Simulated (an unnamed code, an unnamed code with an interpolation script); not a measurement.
# G0W0 band structure of NaTaO3 (P4/mbm), part 3 of 3

G0W0 gives levels on a mesh alone; what do the bands of NaTaO3 (P4/mbm) look like between the points?

unnamed code; LDA, Wannier functions and G0W0, plane waves, PAW. Known limits of the many-body steps: not at the basis limit; no spin-orbit coupling; coarse k mesh.

So far. Step 4 (G0W0 at every point of the mesh: 4×4×4 mesh, 505 empty …): The gap on the mesh goes from 2.25 eV to 3.76 eV, a correction of +1.51 eV. Between the two edge states, bare exchange in place of the xc potential would open the gap by 10.60 eV, and correlation takes back 9.09 eV. Step 6 (LDA+SOC bands, for comparison): The gap stands −0.14 eV against LDA.

### 6. LDA+SOC bands, for comparison (continued)

Level of this step: DFT, LDA with spin-orbit coupling, plane waves, PAW; PAW set soft_1 (unnamed code).

Electronic bands along the path, in eV, zero at the top of the highest nominally filled band:

| point | band 77 | band 78 | band 79 | band 80 | band 81 | band 82 | band 83 | band 84 |
| --- | --- | --- | --- | --- | --- | --- | --- | --- |
| Γ | -0.64 | -0.64 | -0.16 | -0.16 | 2.11 | 2.11 | 2.15 | 2.15 |
| halfway | -0.92 | -0.92 | -0.31 | -0.31 | 2.62 | 2.62 | 2.81 | 2.81 |
| X | -0.70 | -0.70 | -0.70 | -0.70 | 3.67 | 3.67 | 3.67 | 3.67 |
| halfway | -1.03 | -1.03 | -1.03 | -1.03 | 2.81 | 2.81 | 2.81 | 2.81 |
| M | -0.74 | -0.74 | -0.74 | -0.74 | 2.35 | 2.35 | 2.35 | 2.35 |
| halfway | -0.74 | -0.74 | -0.60 | -0.60 | 2.28 | 2.28 | 3.68 | 3.68 |
| Γ | -0.64 | -0.64 | -0.16 | -0.16 | 2.11 | 2.11 | 2.15 | 2.15 |
| halfway | -0.59 | -0.59 | -0.14 | -0.14 | 2.34 | 2.34 | 3.69 | 3.69 |
| Z | -0.01 | -0.01 | 0.00 | 0.00 | 2.41 | 2.41 | 5.07 | 5.07 |
| halfway | -0.20 | -0.20 | -0.11 | -0.11 | 3.24 | 3.24 | 5.20 | 5.20 |
| R | -0.46 | -0.46 | -0.46 | -0.46 | 4.65 | 4.65 | 4.65 | 4.65 |
| halfway | -0.16 | -0.16 | -0.16 | -0.16 | 4.89 | 4.89 | 4.89 | 4.89 |
| A | -0.04 | -0.04 | -0.04 | -0.04 | 5.05 | 5.05 | 5.05 | 5.05 |
| halfway | -0.58 | -0.58 | -0.02 | -0.02 | 3.88 | 3.88 | 5.20 | 5.20 |
| Z | -0.01 | -0.01 | 0.00 | 0.00 | 2.41 | 2.41 | 5.07 | 5.07 |
| jump to X | -0.70 | -0.70 | -0.70 | -0.70 | 3.67 | 3.67 | 3.67 | 3.67 |
| halfway | -0.59 | -0.59 | -0.59 | -0.59 | 4.33 | 4.33 | 4.34 | 4.34 |
| R | -0.46 | -0.46 | -0.46 | -0.46 | 4.65 | 4.65 | 4.65 | 4.65 |
| jump to M | -0.74 | -0.74 | -0.74 | -0.74 | 2.35 | 2.35 | 2.35 | 2.35 |
| halfway | -0.57 | -0.57 | -0.57 | -0.57 | 3.86 | 3.86 | 3.86 | 3.86 |
| A | -0.04 | -0.04 | -0.04 | -0.04 | 5.05 | 5.05 | 5.05 | 5.05 |

### 7. HSE06 bands, for comparison

This step: DFT, HSE06, plane waves, PAW; PAW set soft_1.

File input.yaml:

```yaml
crystal:
  lattice:
    - [5.5503, 0.0, 0.0]
    - [0.0, 5.5503, 0.0]
    - [0.0, 0.0, 3.9335]
  atoms:
    - { symbol: Na, position: [0.0, 0.5, 0.5] }
    - { symbol: Na, position: [0.5, 0.0, 0.5] }
    - { symbol: Ta, position: [0.0, 0.0, 0.0] }
    - { symbol: Ta, position: [0.5, 0.5, 0.0] }
    - { symbol: O, position: [0.0, 0.0, 0.5] }
    - { symbol: O, position: [0.5, 0.5, 0.5] }
    - { symbol: O, position: [0.2741, 0.7741, 0.0] }
    - { symbol: O, position: [0.2259, 0.2741, 0.0] }
    - { symbol: O, position: [0.7259, 0.2259, 0.0] }
    - { symbol: O, position: [0.7741, 0.7259, 0.0] }
kpoints:
  mp_grid: { grid: [4, 4, 4] }
  band_path:
    path:
      - [[0.0, 0.0, 0.0], [0.0, 0.5, 0.0], [0.5, 0.5, 0.0], [0.0, 0.0, 0.0], [0.0, 0.0, 0.5], [0.0, 0.5, 0.5], [0.5, 0.5, 0.5], [0.0, 0.0, 0.5]]
      - [[0.0, 0.5, 0.0], [0.0, 0.5, 0.5]]
      - [[0.5, 0.5, 0.0], [0.5, 0.5, 0.5]]
    npoints: 10
hamiltonian:
  xc: hse06
  pseudopotentials: { kind: paw, paw: { folder: soft_1 } }
scf:
  occupations: { method: fixed }
  n_extra_bands: 7
output:
  eigenvalues: true
  write_density: true
  write_potential: true
  elf: true
  volumetric_format: npy
```

Started as:

```console
dft run input.yaml --threads 2 --pin off --max-ram 92160MiB --backend cuda --events-out ev --progress --plain --runs-dir out --devices 1 --max-vram 13GiB
```

Numbers of over 12 decimals in the logs are rounded to 6 here.

What it wrote:

```text
[...]
GPUs: using 1 of 1 available (devices: 1).
[...]
davidson cushion auto → on  (no smearing: the cushion is to keep the highest requested band from converging to the state above it; pin scf.eigensolver.cushion to override)
[...]
GPU FFT provider: cuFFT
GPU libraries: cuBLAS 13.8.2, cuFFT 12.4.0, cuSOLVER 12.3.4
Crystal: 10 atoms, lattice volume = 121.175 Å³
Basis set: ecut = 420 eV, 2393 PW (Γ)
Bands: 47, of which v1, the nominal top of the filled ones, is band 40 counted from 1 (39 counted from 0)
Symmetry: 16 space group operations
[...]
k-points: 18 of 64
[...]
GPU buffer pool allocated for 43200 grid points (all kernels)
[...]
SCF iter   1: F=—  HF=-26256.471365 eV  |F-HF|=—  |Δ(HF+E_count)|=         —  Δρ=7.42e-2  dr2=4.72e0  ethr=1.00e-1  ⟨swp⟩=3.4  Hψ=2449  notcnv=0
[...]
SCF iter   6: F=-26255.483483 eV  HF=-26255.483753 eV  |F-HF|=2.70e-4  |Δ(HF+E_count)|=   1.28e-4  Δρ=6.31e-4  dr2=3.80e-4  ethr=7.94e-7  ⟨swp⟩=3.6  Hψ=2353  notcnv=0
SCF 1 stopped early in 6 iterations: F = -26255.483483 eV  dr2 = 3.80e-4
[...]
GPU FFT provider: cuFFT
GPU libraries: cuBLAS 13.8.2, cuFFT 12.4.0, cuSOLVER 12.3.4
[...]
GPU buffer pool allocated for 43200 grid points (all kernels)
[...]
SCF 2 stopped early in 6 iterations: F = -26255.806051 eV  dr2 = 1.87e-5
[...]
hybrid outer 1: dexx = +3.589e-2 eV, tail = 1.25e-4 eV
GPU FFT provider: cuFFT
GPU libraries: cuBLAS 13.8.2, cuFFT 12.4.0, cuSOLVER 12.3.4
GPU buffer pool allocated for 43200 grid points (all kernels)
[...]
Frozen-core exchange: fock
SCF iter   1: F=—  HF=-26255.805961 eV  |F-HF|=—  |Δ(HF+E_count)|=         —  Δρ=1.47e-4  dr2=1.37e-5  ethr=7.83e-7  ⟨swp⟩=3.4  Hψ=1940  notcnv=0
[...]
SCF iter   4: F=-26255.805960 eV  HF=-26255.805960 eV  |F-HF|=4.99e-8  |Δ(HF+E_count)|=   1.83e-6  Δρ=9.10e-6  dr2=6.84e-8  ethr=8.88e-11  ⟨swp⟩=5.4  Hψ=2964  notcnv=0  defer=3
SCF 3 converged in 4 iterations: F = -26255.805960 eV  dr2 = 6.84e-8
hybrid outer 2: dexx = +2.463e-6 eV, tail = 1.73e-7 eV, Δε = 2.88e-3 eV (about 1.45e-4 eV left of the loop's levels)
[...]
hybrid SCF converged: 2 outer / 10 inner (+6 warm-up), last move |dexx| = 2.46e-6 eV, tail = 1.73e-7 eV
Stability not checked: this state was not tested for a lower state beside it, because the functional holds exact exchange (a hybrid, or Hartree-Fock), whose exchange loop this test does not read (fock_operator; see scf.lower_state_search)
Free energy (F): -26255.805961 eV
Frozen-core exchange: fock
[...]
Internal energy: -26255.805961 eV  (E = F + TS)
E sigma→0 (E₀):  -26255.805961 eV
Fermi energy:    6.641339 eV
[...]
--- Band table (eV; the first three rows and the last of 18) ---
  k-point 0: bands = [... 36 lower, 5.8353, 5.8629, 5.8629, 6.4818, 10.4369, 10.4369, 10.5072, 13.1926, ... 3 higher]
  k-point 1: bands = [... 36 lower, 5.7898, 6.0159, 6.0159, 6.4996, 10.5606, 12.0385, 12.0385, 14.2076, ... 3 higher]
  k-point 2: bands = [... 36 lower, 5.7852, 6.5150, 6.6413, 6.6413, 10.6152, 13.5566, 13.5566, 14.7131, ... 3 higher]
  k-point 17: bands = [... 36 lower, 4.8835, 4.8835, 6.6118, 6.6118, 13.4936, 13.4936, 13.6226, 13.6226, ... 3 higher]
```

It took 3.7 min on 1 × NVIDIA H100 80GB HBM3 (shared by 6 runs) with 2 threads of AMD EPYC 7R13 (Zen 3), shared host; peak memory 1.5 GiB; 6.9 min of CPU time.

This step gave:

| Property | Result |
| --- | --- |
| filled bands | 40 |
| gap | 3.796 eV |
| valence top at | Z |
| conduction bottom at | Γ |
| least direct gap | 3.955 eV |

The gap stands +1.54 eV against LDA.

### 8. Outcome

```json
{"LDA gap": "2.25 eV", "G0W0 gap over the zone": "3.76 eV, indirect", "least direct G0W0 gap, in the model": "3.92 eV", "with the spin-orbit change": "3.62 eV", "GW settings": "4×4×4 mesh, 505 empty bands, screening to 150 eV, PAW set soft_1 files", "known limits": "not at the basis limit; no spin-orbit coupling; coarse k mesh"}
```

What this shows: The Wannier model follows the LDA bands to under 1 meV r.m.s. near the gap. The G0W0 gap over the zone is 3.76 eV, indirect, from Z to Γ; on the mesh alone it is 3.76 eV, nearly the same. The valence width in the model goes from 5.67 eV to 5.75 eV. At the band edge the lightest electron mass is 0.26 m_e at the start and 0.27 m_e in G0W0; the G0W0 masses rest on corrections from the 4×4×4 mesh alone and are rough. LDA+SOC gives a gap of 2.11 eV on the same path, a spin-orbit change of −0.14 eV that would bring the G0W0 gap to 3.62 eV. HSE06 gives a gap of 3.80 eV on the same path. Bands and cutoff are finite, so the gap is not at the basis limit. The miss can reach some tenths of an eV and take either sign; the mesh is an error of its own. Above the frozen window of the model the interpolated levels need not meet the computed ones, even at points of the mesh. The 4×4×4 mesh is coarse for this cell (its supercell is 16 Å along the shortest edge). The RPA ε∞ on it, from the LDA start, is 5.19 and 5.38; such meshes misread the long-range screening, most where the gap is narrow.

[Paths, hosts, dates, memory and timing lines, banners, echoed tables and standing remarks are left out of the program output.]

[Logs are printed without paths, hosts, clocks, repeated set-up lines and the standing remarks that a program may print on its own settings, such as how far it seeks lower states.]

[Runs of the session that timed out or met a known fault of the program may be left out.]

[Hosts, paths, dates, database ids (printed as entryN), source tags and the programs' standing remarks are cut or masked in the printed files.]
